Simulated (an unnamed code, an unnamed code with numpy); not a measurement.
# Band extrema and thermoelectric coefficients of BAs

Aim: where do the bands of BAs have their extrema, how heavy are electrons and holes, and what Seebeck coefficient follows?

Calculated with the unnamed code; DFT LDA, scalar-relativistic, plane waves, PAW.

Experimental background.

For BAs, zinc blende (single crystal grown by chemical vapor transport, 300 K), “Basic Physical Properties of Cubic Boron Arsenide” (2019, arxiv:1911.11281) gives, by UV-visible absorption: band gap (indirect optical gap from absorption edge) 1.82 eV [room-temperature optical absorption edge, not a zero-temperature fundamental gap].

Most raw output is cut from this account.

## 1. The starting structure

The structure is cubic, space group F-43m (No. 216). Conventional cell: a = 4.777 Å, b = 4.777 Å, c = 4.777 Å, α = 90.00°, β = 90.00°, γ = 90.00°. Nearest to B lie 4 As at 2.07 Å. As has 4 B at 2.07 Å nearest. Farther neighbours are not listed.

Structure file:

```cif
data_structure
_symmetry_space_group_name_H-M 'F-43m'
_symmetry_Int_Tables_number 216
_cell_length_a 4.7770
_cell_length_b 4.7770
_cell_length_c 4.7770
_cell_angle_alpha 90.000
_cell_angle_beta 90.000
_cell_angle_gamma 90.000
_cell_volume 109.01
loop_
_atom_site_label
_atom_site_type_symbol
_atom_site_symmetry_multiplicity
_atom_site_Wyckoff_symbol
_atom_site_fract_x
_atom_site_fract_y
_atom_site_fract_z
_atom_site_occupancy
B1 B 4 a 0.00000 0.00000 0.00000 1
As1 As 4 c 0.25000 0.25000 0.25000 1
```

## 2. A first look on a coarse mesh

A coarse mesh with broad smearing shows cheaply whether there is a gap and how far the cell is from rest. The later settings follow from it.

File input.yaml:

```yaml
crystal:
  lattice:
    - [0.0, 2.3885, 2.3885]
    - [2.3885, 0.0, 2.3885]
    - [2.3885, 2.3885, 0.0]
  atoms:
    - { symbol: B, position: [0.0, 0.0, 0.0] }
    - { symbol: As, position: [0.75, 0.75, 0.75] }
kpoints:
  mp_grid: { grid: [6, 6, 6] }
hamiltonian:
  xc: lda
scf:
  occupations: { method: gaussian, width: 0.05 }
output:
  forces: true
  stress: true
  eigenvalues: true
```

Run with:

```console
$ dft run input.yaml --threads 8 --pin off --max-ram 16384MiB --backend cpu --events-out ev --progress --plain --runs-dir out
```

Wall time 0.57 s (8 threads of Intel Xeon at 2.70GHz, shared host); peak memory 0.32 GiB; 1.6 s of CPU time.

A gap read on the k-mesh alone can miss the band edges.

Numbers from this step:

| Item | Value |
| --- | --- |
| free energy | -4923.5003 eV |
| pressure | -3.896 GPa |
| energy per atom | -2461.7502 eV |
| volume per atom | 13.63 Å³ |
| VBM k | 0, 0, 0 |
| CBM k | 0, 0.3333, 0.3333 |
| gap on the ground-state mesh | 1.228 eV |
| direct gap on the ground-state mesh | 3.250 eV |

The cell starts stretched (-3.9 GPa), and the mesh shows a gap of 1.23 eV.

## 3. The cell as tabulated

The cell keeps its given size, so that the results do not carry the functional's error in volume. Symmetry or small forces leave the ions in place.

input.yaml, the sections that differ from step 2:

```yaml
kpoints:
  mp_grid: { grid: [10, 10, 10] }
scf:
  occupations: { method: gaussian, width: 0.02 }
output:
  forces: true
  stress: true
  eigenvalues: true
  populations: true
  write_density: true
  write_potential: true
  elf: true
  volumetric_format: npy
# crystal, hamiltonian: as in step 2
```

Wall time 0.83 s (8 threads); peak memory 0.37 GiB.

Numbers from this step:

| Property | Result |
| --- | --- |
| free energy | -4923.5192 eV |
| pressure | -3.928 GPa |
| energy per atom | -2461.7596 eV |
| CBM k | 0, 0.4, 0.4 |
| gap on the ground-state mesh | 1.129 eV |
| direct gap on the ground-state mesh | 3.253 eV |

ELF in the ac plane of a cell with a along [110], b along [-110] and c along [001] of the cube at fractional y = 0.000, with atoms of B and As within 0.2 Å of it. It is the smooth field of the valence electrons, not physical close to the nuclei.

Ten even steps from '0' (0.02) to '9' (0.86), each cell a mean:
```
1354334531255323552
5542002455553101355
6420000246531000135
3200000023210000012
0000000000000000000
0001221000001222100
0024554200013555310
0146666410035666530
1455335531256434652
4674224764576212675
7996336996898424898
4898668984699767996
0588668840278767871
```
Columns run along a (6.8 Å), rows up along c (4.8 Å), edges of the conventional cell, whose origin can differ from the input's. Atoms in or near the plane, at fractional coordinates: B at (0.50, 0.00), B at (0.00, 0.00), As at (0.75, 0.25), As at (0.25, 0.25).

Valence density in the ac plane of a cell with a along [110], b along [-110] and c along [001] of the cube at fractional y = 0.000, with atoms of B and As within 0.2 Å of it. It is the smooth field of the valence electrons, not physical close to the nuclei.

Values in e/Å³, 7 rows by 16 columns, each cell a mean:
```
 1  0  0  0  0  0  0  1  1  0  0  0  0  0  0  1
 0  0  0  0  0  0  0  0  0  0  0  0  0  0  0  0
 0  0  0  0  0  0  0  0  0  0  0  0  0  0  0  0
 0  0  0  0  0  0  0  0  0  0  0  0  0  0  0  0
 0  0  1  7 10  3  0  0  0  0  1  7 10  3  0  0
 0  1  2 11 17  4  1  0  0  1  2 11 17  4  1  0
 1  1  1  1  1  1  1  1  1  1  1  1  1  1  1  1
```
Columns run along a (6.8 Å), rows up along c (4.8 Å), edges of the conventional cell, whose origin can differ from the input's. Atoms in or near the plane, at fractional coordinates: B at (0.50, 0.00), B at (0.00, 0.00), As at (0.75, 0.25), As at (0.25, 0.25).

Electrostatic potential energy in the ac plane of a cell with a along [110], b along [-110] and c along [001] of the cube at fractional y = 0.000, with atoms of B and As within 0.2 Å of it. With pseudopotentials it is smooth inside the atoms' cores, unlike the true potential.

Values in eV, 7 rows by 16 columns, each cell a mean:
```
-26  -6  10  13  13  12   3 -20 -26  -6  10  13  13  12   3 -20
 10  12  13  14  14  14  12  11  10  12  13  14  14  14  12  11
 13  13  14  14  14  14  13  13  13  13  14  14  14  14  13  13
 13  12  10   6   5   8  12  13  13  12  10   6   5   8  12  13
 12   9  -4   4   7  -3   4  12  12   9  -4   4   7  -3   4  12
  6   5  -5  10  13  -1   1   7   6   5  -5  10  13  -1   1   7
-35 -12   4   1   0   3  -1 -29 -35 -12   4   1   0   3  -1 -29
```
Columns run along a (6.8 Å; values clipped at the 3rd and 97th percentile), rows up along c (4.8 Å), edges of the conventional cell, whose origin can differ from the input's. Atoms in or near the plane, at fractional coordinates: B at (0.50, 0.00), B at (0.00, 0.00), As at (0.75, 0.25), As at (0.25, 0.25).

## 4. Bands over the whole zone

Transport needs the bands over the whole zone. They are solved at fixed density on 18×18×18 points, with empty bands.

input.yaml, the sections that differ from step 3:

```yaml
kpoints:
  mp_grid: { grid: [10, 10, 10] }
  band_path:
    path:
      - [[0.0, 0.0, 0.0], [-0.5, -0.5, 0.0], [-0.375, -0.375, 0.25]]
      - [[-0.375, 0.0, 0.375], [0.0, 0.0, 0.0], [0.0, 0.0, 0.5], [-0.5, -0.25, 0.25], [-0.5, -0.5, 0.0]]
    npoints: 8
scf:
  occupations: { method: gaussian, width: 0.01 }
  n_extra_bands: 8
output:
  eigenvalues: true
  boltztrap: { nscf_kmesh: [18, 18, 18] }
checkpoint:
  read: start.run
  write: ck
  compress: false
  write_wavefunctions: false
  write_every: 100000
# crystal, hamiltonian: as in step 3
```

Run time: 1.4 s. Hardware: 8 threads; peak memory 0.36 GiB.

Electronic bands along the path, in eV, zero at the Fermi level of the run; v1 is the highest filled band, c1 the lowest empty one:

```csv
point,v3,v2,v1,c1,c2,c3,c4
Γ,-0.56,-0.56,-0.56,2.69,2.69,2.69,4.08
halfway,-4.63,-3.26,-3.26,1.05,3.91,6.78,6.78
X,-8.98,-4.63,-4.63,0.78,0.87,10.69,10.69
halfway,-8.87,-5.47,-4.48,0.98,2.18,10.04,10.12
U,-8.59,-6.53,-4.04,1.43,4.92,8.59,9.10
jump to K,-8.59,-6.53,-4.04,1.43,4.92,8.59,9.10
halfway,-5.67,-4.34,-1.70,3.37,4.31,5.17,6.35
Γ,-0.56,-0.56,-0.56,2.69,2.69,2.69,4.08
halfway,-5.49,-1.71,-1.71,2.47,4.06,4.06,7.24
L,-9.31,-2.38,-2.38,2.11,4.20,4.20,8.15
halfway,-8.79,-5.11,-3.63,3.35,4.17,6.83,8.39
W,-8.49,-6.06,-5.76,4.63,5.29,6.14,6.48
halfway,-8.77,-5.38,-5.26,2.31,2.35,9.07,9.31
X,-8.98,-4.63,-4.63,0.78,0.87,10.69,10.69
```

On this path the gap is indirect, 1.15 eV, with the valence top at Γ and the conduction bottom between Γ and X. The least direct gap is 3.25 eV.

## 5. Locating the extrema

An extremum need not lie on a mesh point. Small steps around each candidate give slope and curvature, and a Newton step moves towards the true extremum.

input.yaml, the sections that differ from step 4:

```yaml
kpoints:
  mp_grid: { grid: [10, 10, 10] }
output:
  eigenvalues: true
  eigenstates:
    kpoints:
      - [0.0, 0.388888889, 0.388888889]
      - [0.0, 0.41294515, 0.41294515]
      - [0.024056261, 0.388888889, 0.41294515]
      - [0.024056261, 0.41294515, 0.388888889]
      - [0.017010345, 0.405899234, 0.42290958]
      - [-0.017010345, 0.405899234, 0.388888889]
      - [0.017010345, 0.42290958, 0.405899234]
      - [-0.017010345, 0.388888889, 0.405899234]
      - [0.034020691, 0.405899234, 0.405899234]
      - [0.0, 0.371878543, 0.405899234]
      - [0.0, 0.364832628, 0.364832628]
      - [-0.024056261, 0.388888889, 0.364832628]
      - [-0.024056261, 0.364832628, 0.388888889]
      - [-0.017010345, 0.371878543, 0.354868198]
      - [0.017010345, 0.371878543, 0.388888889]
      - [-0.017010345, 0.354868198, 0.371878543]
      - [0.017010345, 0.388888889, 0.371878543]
      - [-0.034020691, 0.371878543, 0.371878543]
      - [0.0, 0.405899234, 0.371878543]
# crystal, hamiltonian, scf, checkpoint: as in step 4
```

It took 0.85 s on 8 threads; peak memory 0.36 GiB.

## 6. Locating the extrema

input.yaml, the sections that differ from step 5:

```yaml
output:
  eigenvalues: true
  eigenstates:
    kpoints:
      - [0.0, 0.399927012, 0.399927012]
      - [0.0, 0.407945766, 0.407945766]
      - [0.008018754, 0.399927012, 0.407945766]
      - [0.008018754, 0.407945766, 0.399927012]
      - [0.005670115, 0.405597128, 0.411267243]
      - [-0.005670115, 0.405597128, 0.399927012]
      - [0.005670115, 0.411267243, 0.405597128]
      - [-0.005670115, 0.399927012, 0.405597128]
      - [0.01134023, 0.405597128, 0.405597128]
      - [0.0, 0.394256897, 0.405597128]
      - [0.0, 0.391908259, 0.391908259]
      - [-0.008018754, 0.399927012, 0.391908259]
      - [-0.008018754, 0.391908259, 0.399927012]
      - [-0.005670115, 0.394256897, 0.388586782]
      - [0.005670115, 0.394256897, 0.399927012]
      - [-0.005670115, 0.388586782, 0.394256897]
      - [0.005670115, 0.399927012, 0.394256897]
      - [-0.01134023, 0.394256897, 0.394256897]
      - [0.0, 0.405597128, 0.394256897]
# crystal, kpoints, hamiltonian, scf, checkpoint: as in step 5
```

Wall time 0.83 s (8 threads); peak memory 0.35 GiB; 3.1 s of CPU time.

## 7. Effective masses

Central differences along 13 directions give the curvature at each extremum. Two step lengths are used, which the caption names.

input.yaml, the sections that differ from step 6:

```yaml
output:
  eigenvalues: true
  eigenstates:
    kpoints:
      - [0.0, 0.400289041, 0.400289041]
      - [0.0, 0.403330174, 0.403330174]
      - [0.003041133, 0.400289041, 0.403330174]
      - [0.003041133, 0.403330174, 0.400289041]
      - [0.002150406, 0.402439447, 0.404589852]
      - [-0.002150406, 0.402439447, 0.400289041]
      - [0.002150406, 0.404589852, 0.402439447]
      - [-0.002150406, 0.400289041, 0.402439447]
      [... 98 more points cut here ...]
# crystal, kpoints, hamiltonian, scf, checkpoint: as in step 6
```

Run time: 1 s. Hardware: 8 threads; peak memory 0.36 GiB; 5.2 s of CPU time.

This step gave:

| Property | Result |
| --- | --- |
| gap | 1.129 eV |
| least direct gap at the extrema | 3.253 eV |

Principal masses from central differences at 0.008 and 0.03 1/Å; none where several bands meet, where no mass tensor could be fitted or where the gap at the point is too small for a parabola. Band extrema:

```csv
band,point,k1,k2,k3,valleys in the zone,degeneracy,E - E_VBM (eV),direct gap there (eV),m1 (m_e),m2 (m_e),m3 (m_e),DOS mass of one valley (m_e),conductivity mass (m_e),non-parabolicity (1/eV)
conduction,Γ-X 0.80,0,0.4003,0.4003,6,1,1.129,4.974,0.214,0.214,1.11,0.371,0.293,-
valence,Γ,0,0,0,1,3,0,3.253,-,-,-,-,-,-
```

Cartesian directions of the cell. Directional masses, by row:

```csv
band,point,branch from the edge,offset from the edge (eV),m along 100 (m_e),m along 010 (m_e),m along 001 (m_e),m along 110 (m_e),m along 101 (m_e),m along 011 (m_e),m along 111 (m_e)
conduction,Γ-X 0.80,1,0,1.11,0.214,0.214,0.359,0.359,0.214,0.293
valence,Γ,1,0,0.233,0.233,0.233,1.9,1.9,1.9,0.562
valence,Γ,2,0,0.233,0.233,0.233,0.233,0.233,0.233,0.562
valence,Γ,3,0,0.225,0.225,0.225,0.122,0.122,0.122,0.106
```

Band alignment, in eV, zero at the valence-band maximum:

```csv
,energy (eV)
conduction Γ-X 0.80,1.13
valence Γ,0.00
valence Γ,0.00
valence Γ,0.00
```

The refined gap is 1.129 eV, within a few meV of the value on the ground-state mesh. The valence top is threefold here, which spin–orbit coupling would split.

## 8. Transport from the interpolated bands

Boltzmann transport with one relaxation time: doping only moves the chemical potential, and τ drops out of the Seebeck and Hall coefficients.

This step: DFT LDA, scalar-relativistic, plane waves, PAW (unnamed code with numpy post-processing).

This step gave:

```yaml
hole_density_of_states_mass_at_300_k: 0.763 m_e, all valleys
electron_density_of_states_mass_at_300_k: 1.21 m_e, all valleys; rough where light
gap_used: 1.129 eV
```

(Continued in part 2 of 2.)

[Launcher and loader lines and one remark on files are left out of these logs.]

[Logs are printed without paths, hosts, clocks, repeated set-up lines and the standing remarks that a program may print on its own settings, such as how far it seeks lower states.]

[Hosts, paths, dates, database ids (printed as entryN), source tags and the programs' standing remarks are cut or masked in the printed files.]
